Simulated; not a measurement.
**Sensitivity of the G0W0 gap of Cs2InAgBr6 (Fm-3m)**

Aim: change settings of a G0W0 run on Cs2InAgBr6 (Fm-3m) and see what moves.

Program: an electronic-structure code. Level of theory: G0W0 on r2SCAN, plane waves, PAW. Results are calculated unless marked as measured.

In doubt: one-shot GW on d or f shells is unsure, so the values of those runs are not to be relied on.

## Step 1: The structure

It takes space group Fm-3m (No. 225, cubic). Conventional cell: a = 11.000 Å, b = 11.000 Å, c = 11.000 Å, α = 90.00°, β = 90.00°, γ = 90.00°. Nearest to Cs lie 12 Br at 3.89 Å. Nearest to In lie 6 Br at 2.69 Å. Nearest to Ag lie 6 Br at 2.81 Å. Nearest to Br lie 1 In at 2.69 Å and 1 Ag at 2.81 Å and 4 Cs at 3.89 Å. Farther neighbours and most contacts between anions are not listed.

Geometry: measured lattice cell, ions relaxed with r2SCAN; the structure entry is the Materials Project's. The runs that relaxed it are not among those shown. Spin-orbit coupling is left out unless a step names it. The default PAW set here is soft_2. Its files were made with PBE.

## Step 2: The base run: 2×2×2 mesh, 993 empty bands, screening to 120 eV

Now the one-shot GW correction: screening in the RPA, then the self-energy of the levels asked for.

The input, input.yaml:

```yaml
crystal:
  lattice:
    - [0.0, 5.5, 5.5]
    - [5.5, 0.0, 5.5]
    - [5.5, 5.5, 0.0]
  atoms:
    - { symbol: Cs, position: [0.75, 0.75, 0.75] }
    - { symbol: Cs, position: [0.25, 0.25, 0.25] }
    - { symbol: In, position: [0.0, 0.0, 0.0] }
    - { symbol: Ag, position: [0.5, 0.5, 0.5] }
    - { symbol: Br, position: [0.755241594, 0.244758406, 0.244758406] }
    - { symbol: Br, position: [0.244758406, 0.244758406, 0.755241594] }
    - { symbol: Br, position: [0.244758406, 0.755241594, 0.755241594] }
    - { symbol: Br, position: [0.244758406, 0.755241594, 0.244758406] }
    - { symbol: Br, position: [0.755241594, 0.244758406, 0.755241594] }
    - { symbol: Br, position: [0.755241594, 0.755241594, 0.244758406] }
kpoints:
  mp_grid: { grid: [2, 2, 2] }
hamiltonian:
  xc: r2scan
scf:
  occupations: { method: fixed }
gw:
  n_empty_bands: 993
  ecut_chi: 120.0
  qp_bands: [v3, c3]
  qp_kpoints: band_edges
  screening: { model: contour_deformation }
```

Run with:

```sh
> dft run input.yaml --threads 3 --pin off --max-ram 92160MiB --backend cuda --events-out ev --progress --plain --runs-dir out --devices 1 --max-vram 13GiB
```

Numbers of over 12 decimals in the logs are rounded to 6 here.

The log of the run:

```text
GPUs: using 1 of 1 available (devices: 1).
Engine: dft, x86_64-unknown-linux-gnu
Pseudopotentials: kind: paw
Pseudopotential: Cs, paw, valence charge 9, recommended cutoff 500 eV (meta_gga), Cs.paw
Pseudopotential: In, paw, valence charge 13, recommended cutoff 500 eV (meta_gga), In.paw
Pseudopotential: Ag, paw, valence charge 19, recommended cutoff 500 eV (meta_gga), Ag.paw
Pseudopotential: Br, paw, valence charge 7, recommended cutoff 500 eV (meta_gga), Br.paw
Functional definition: r2SCAN
  parameter k0 = 0.174
  parameter k1 = 0.065
  parameter a1 = 4.9479
  exchange = r2scan_x(k0 = k0, k1 = k1, a1 = a1)
  correlation = r2scan_c
device memory: the entry about to start is reckoned to put 4.1 GiB on a device that reports 46.5 GiB free (of which the cap on the GPU budget leaves the run 13.0 GiB)
GPU FFT provider: cuFFT
GPU libraries: cuBLAS 13.8.2, cuFFT 12.4.0, cuSOLVER 12.3.4
Crystal: 10 atoms, lattice volume = 332.750 Å³
Basis set: ecut = 500 eV, 8393 PW (Γ), exchange–correlation on 240×240×240 points (64 copies of the dense FFT grid, shifted against one another)
Bands: 56, of which v1, the nominal top of the filled ones, is band 46 counted from 1 (45 counted from 0)
Symmetry: 48 space group operations
Space group: Fm-3m (ITA 225), of the structure as read, at distance tolerance 6.9e-5 Å
k-points: 3 of 8
Non-local potential: Cs, projectors of the file, l = 0: 3, l = 1: 2, l = 2: 2, l = 3: 2
Non-local potential: In, projectors of the file, l = 0: 2, l = 1: 2, l = 2: 2, l = 3: 2
Non-local potential: Ag, projectors of the file, l = 0: 3, l = 1: 2, l = 2: 2, l = 3: 1
Non-local potential: Br, projectors of the file, l = 0: 2, l = 1: 2, l = 2: 2
PAW form: soft (Blöchl's): semilocal exchange-correlation on the pseudo side does not see the compensation charge
PAW frozen core: Cs, regenerated for the run's functional (the file was generated under x = pbe(κ = 0.804, μ = 0.219515), c = pbe(β = 0.066725))
PAW frozen core: In, regenerated for the run's functional (the file was generated under x = pbe(κ = 0.804, μ = 0.219515), c = pbe(β = 0.066725))
PAW frozen core: Ag, regenerated for the run's functional (the file was generated under x = pbe(κ = 0.804, μ = 0.219515), c = pbe(β = 0.066725))
PAW frozen core: Br, regenerated for the run's functional (the file was generated under x = pbe(κ = 0.804, μ = 0.219515), c = pbe(β = 0.066725))
PAW one-centre angular grid: Cs, 302 points (default); XC on 160 Gauss nodes
PAW one-centre angular grid: In, 590 points (default); XC on 289 of its mesh's 2783 points in the sphere
PAW one-centre angular grid: Ag, 590 points (default); XC on 160 Gauss nodes
PAW one-centre angular grid: Br, 302 points (default); XC on 160 Gauss nodes
[...]
device memory: the entry about to start is reckoned to put 0.9 GiB on a device that reports 42.1 GiB free (of which the cap on the GPU budget leaves the run 13.0 GiB)
NSCF: frozen V_eff on 1 k-points
SCF converged after 7 iterations
Free energy (F): -41358.356655 eV
Harris-Foulkes:  -41358.356655 eV  (|F-HF|=3.51e-9)
Internal energy: -41358.356655 eV  (E = F + TS)
E sigma→0 (E₀):  -41358.356655 eV
Fermi energy:    3.746470 eV
--- Per-component energies (eV) ---
  E_band       = -749.476054
  E_kinetic    = 1864.172565
  E_local      = -7712.899668  (includes V_loc(G=0)·N_el)
  E_nonlocal   = 934.435650
  E_hartree    = 3138.788560
  E_xc         = -2208.600468
  E_vxc        = -1330.339698  (∫ρ·V_xc dr)
  E_paw        = -31922.761375  (= ΣΔE_a)
  E_vpaw       = -855.752154  (= ΣTr[D̂ρ^β])
  E_aug_tail   = 0.000072  (compensation charges beyond the density's cutoff)
  E_vtau       = 73.324814  (kinetic-family band-sum trace: ∫τ·v_τ [+ j·A + Jᵃ·Aᵃ] dr)
  E_ewald      = -5451.098822
  E_core_change = -0.393169  (= ΣΔE_core)
  E_smearing   = -0.000000  (= −TS)
  E_closure    = -0.000000  (closes the sum)
  Σ components = -41358.356655   (vs F -41358.356655, Δ=0.00e0)
--- Band table (eV) ---
  k-point 0: bands = [... 42 lower, 3.1138, 3.1138, 3.7465, 3.7465, 4.4525, 8.8843, 8.9247, 8.9247, ... 6 higher]
  k-point 1: bands = [... 42 lower, 2.8482, 2.8482, 3.2080, 3.2080, 6.2464, 7.6038, 10.1185, 10.2517, ... 6 higher]
  k-point 2: bands = [... 42 lower, 2.7368, 2.7368, 3.0950, 3.7398, 7.0782, 9.6631, 9.9842, 9.9842, ... 6 higher]
--- G₀W₀: contour deformation, 8 samples at zero and on the imaginary axis and 2 off it, 8 q-points, 993 empty bands' worth ---
  eigenvalues of the whole cell's RPA ε∞ on this k-mesh (on a slab, of 1 + 4πα/V) = 4.7302, 4.7302, 4.7302; static W/v taken at q = 0 is 0.211408
  bands read: the sum over 1039 bands ends inside a degenerate multiplet in 2 slots, whose members it reads at an even weight; the widest, k=1: bands 1039 to 1040 (counted from 1) at 1/2 each
  gw.qp_kpoints: band_edges: 3 of 3 stored k-points solved, in 1 pass; an edge of the gap read off the rows below is read off those points alone
    ik  band        ε_KS         Σx   Σc(E_QP)       V_xc       Z   E_QP_lin       E_QP  E_QP is
     0    44      3.1138   -20.0257     2.5106   -16.6048  0.7579     2.1717     2.2036  root
     0    45      3.7465   -26.4938     2.9524   -22.9735  0.7515     3.1672     3.1786  root
     0    46      3.7465   -26.4938     2.9524   -22.9735  0.7515     3.1672     3.1786  root
     0    47      4.4525   -10.1198    -3.5304   -13.9682  0.7877     4.7729     4.7706  root
     0    48      8.8843    -4.4183    -3.5049    -8.0528  0.8160     9.0143     9.0139  root
     0    49      8.9247    -6.3897    -3.8055   -10.4597  0.7965     9.1913     9.1893  root
     1    44      2.8482   -19.8617     2.4584   -16.5323  0.7560     1.9484     1.9772  root
     1    45      3.2080   -24.6490     3.0201   -20.9230  0.7482     2.4802     2.5021  root
[...]
2    46      3.7398   -26.4786     2.9411   -22.9743  0.7517     3.1655     3.1766  root
     2    47      7.0782   -13.7846    -3.3926   -17.6901  0.7675     7.5737     7.5909  root
     2    48      9.6631   -10.0615    -4.7081   -15.2429  0.7325    10.1271    10.1365  root
     2    49      9.9842    -7.3327    -4.1498   -11.7824  0.7800    10.2857    10.2840  root
```

Elapsed: 32 s, on 1 × NVIDIA H100 80GB HBM3 (shared by 6 runs) with 3 threads of AMD EPYC 7R13 (Zen 3), shared host; peak memory 3 GiB.

Reading the cycles: dr2 is the Hartree energy of the density residual (eV), the measure of convergence; HF is the Harris–Foulkes estimate of the energy, which meets the free energy F at convergence.

This step gave:

* bands summed: 1039
* RPA ε∞ on this mesh (eigenvalues): 4.730, 4.730, 4.730
* plane waves in the screening matrix: 965
* q-points in the mesh: 8
* G0W0 gap on the mesh: 1.592 eV
* k of the valence top: 0, 0, 0
* k of the conduction bottom: 0, 0, 0
* starting gap on the mesh: 0.7060 eV
* Z at the valence top: 0.7515
* Z at the conduction bottom: 0.7877
* least direct G0W0 gap on the computed points: 1.592 eV

The gap on the mesh goes from 0.71 eV to 1.59 eV, a correction of +0.89 eV. Between the two edge states, bare exchange in place of the xc potential would open the gap by 7.37 eV, and correlation takes back 6.48 eV.

## Step 3: Variant: accuracy level

Edit input.yaml of step 2 so:

```diff
@@ -23,4 +23,4 @@
 gw:
-  n_empty_bands: 993
-  ecut_chi: 120.0
+  n_empty_bands: 755
+  ecut_chi: 100
   qp_bands: [v3, c3]
@@ -28 +28,2 @@
   screening: { model: contour_deformation }
+accuracy: high
```

The log of the run:

```text
GPUs: using 1 of 1 available (devices: 1).
[...]
GPU FFT provider: cuFFT
GPU libraries: cuBLAS 13.8.2, cuFFT 12.4.0, cuSOLVER 12.3.4
Crystal: 10 atoms, lattice volume = 332.750 Å³
Basis set: ecut = 500 eV, 8393 PW (Γ), exchange–correlation on 288×288×288 points (64 copies of the dense FFT grid, shifted against one another)
Bands: 56, of which v1, the nominal top of the filled ones, is band 46 counted from 1 (45 counted from 0)
[... 1 set-up line as in the run before ...]
[...]
k-points: 3 of 8
[...]
GPU buffer pool allocated for 373248 grid points (all kernels)
GPU transforms: local potential: pruned to the plane-wave sphere, on 60×60×60; band sums: pruned to the plane-wave sphere, on 72×72×72
[...]
SCF iter   1: F=—  HF=-41358.327679 eV  |F-HF|=—  |Δ(HF+E_count)|=         —  Δρ=5.67e-3  dr2=1.20e-1  dr2_τ=2.58e-2  ethr=1.77e-3  ⟨swp⟩=5.0  Hψ=586  notcnv=0  defer=20
[...]
SCF iter   7: F=-41358.356655 eV  HF=-41358.356655 eV  |F-HF|=3.48e-9  |Δ(HF+E_count)|=   5.34e-8  Δρ=1.59e-6  dr2=1.93e-8  dr2_τ=6.16e-10  ethr=1.09e-10  ⟨swp⟩=16.7  Hψ=930  notcnv=0
SCF 1 converged in 7 iterations: F = -41358.356655 eV  dr2 = 1.93e-8
[...]
NSCF: frozen V_eff on 3 k-points
[...]
G₀W₀ screening: q 1/3
[... further progress lines ...]
[...]
SCF converged after 7 iterations
Free energy (F): -41358.356655 eV
[...]
Internal energy: -41358.356655 eV  (E = F + TS)
E sigma→0 (E₀):  -41358.356655 eV
Fermi energy:    3.746470 eV
[...]
--- Band table (eV) ---
  k-point 0: bands = [... 42 lower, 3.1138, 3.1138, 3.7465, 3.7465, 4.4525, 8.8843, 8.9247, 8.9247, ... 6 higher]
  k-point 1: bands = [... 42 lower, 2.8482, 2.8482, 3.2080, 3.2080, 6.2464, 7.6038, 10.1185, 10.2517, ... 6 higher]
  k-point 2: bands = [... 42 lower, 2.7368, 2.7368, 3.0950, 3.7398, 7.0782, 9.6631, 9.9842, 9.9842, ... 6 higher]
[...]
0    44      3.1138   -20.0257     2.6032   -16.6048  0.7577     2.2727     2.2962  root
     0    45      3.7465   -26.4938     3.0363   -22.9735  0.7524     3.2548     3.2626  root
     0    46      3.7465   -26.4938     3.0363   -22.9735  0.7524     3.2548     3.2626  root
     0    47      4.4525   -10.1198    -3.4582   -13.9682  0.7881     4.8464     4.8427  root
     0    48      8.8843    -4.4183    -3.4795    -8.0528  0.8160     9.0399     9.0393  root
     0    49      8.9247    -6.3897    -3.7647   -10.4597  0.7965     9.2326     9.2300  root
     1    44      2.8482   -19.8617     2.5476   -16.5323  0.7564     2.0463     2.0664  root
     1    45      3.2080   -24.6490     3.0975   -20.9230  0.7490     2.5646     2.5795  root
[...]
2    46      3.7398   -26.4786     3.0249   -22.9743  0.7527     3.2529     3.2605  root
     2    47      7.0782   -13.7846    -3.2970   -17.6901  0.7630     7.6715     7.6865  root
     2    48      9.6631   -10.0615    -4.6305   -15.2429  0.7434    10.2168    10.2140  root
     2    49      9.9842    -7.3327    -4.0984   -11.7824  0.7796    10.3382    10.3354  root
```

Elapsed: 27 s, on 1 × NVIDIA H100 80GB HBM3 (shared by 6 runs) with 3 threads; peak memory 3.1 GiB.

The G0W0 gap on the mesh is 1.580 eV.

Against the base:

| setting | base | variant |
| --- | --- | --- |
| empty bands | 993 | 755 |
| screening cutoff (eV) | 120.0 | 100 |
| accuracy | - | high |

| quantity | variant | base |
| --- | --- | --- |
| starting gap on the mesh | 0.706 | 0.706 |
| G0W0 gap on the mesh | 1.580 | 1.592 |
| least direct G0W0 gap on the computed points | 1.580 | 1.592 |
| Z at the valence top | 0.752 | 0.751 |
| Z at the conduction bottom | 0.788 | 0.788 |

## Step 4: Results

| Property | Result |
| --- | --- |
| base | 1.59 eV, 32 s |
| accuracy level | 1.58 eV, 27 s |

What this shows: Accuracy level: the gap moves by −0.01 eV. The variant differs from the base in empty bands, screening cutoff and accuracy together, so the change can't be laid to one of them. All runs here use a coarse mesh and modest cutoffs; they test settings and are not final values. The 2×2×2 mesh is coarse for this cell (its supercell is 16 Å along the shortest edge). The RPA ε∞ on it, from the r2SCAN start, is 4.73; such meshes misread the long-range screening, most where the gap is narrow. A d shell, filled or nearly so, lies near the gap. One-shot GW converges very slowly in bands there, not always from below, and on a semilocal start the gap tends to come out low; starts rich in exact exchange can overshoot instead. The many-body steps are scalar-relativistic: spin-orbit coupling is not in them.

[Paths, hosts, dates, memory and timing lines, banners, echoed tables and standing remarks are left out of the program output.]

[Logs are printed without paths, hosts, clocks, repeated set-up lines and the standing remarks that a program may print on its own settings, such as how far it seeks lower states.]

[Runs of the session that timed out or met a known fault of the program may be left out.]

[Cells called generated may have been cut or substituted from an entry of the Crystallography Open Database or the Materials Project.]

[Hosts, paths, dates, database ids (printed as entryN), source tags and the programs' standing remarks are cut or masked in the printed files.]
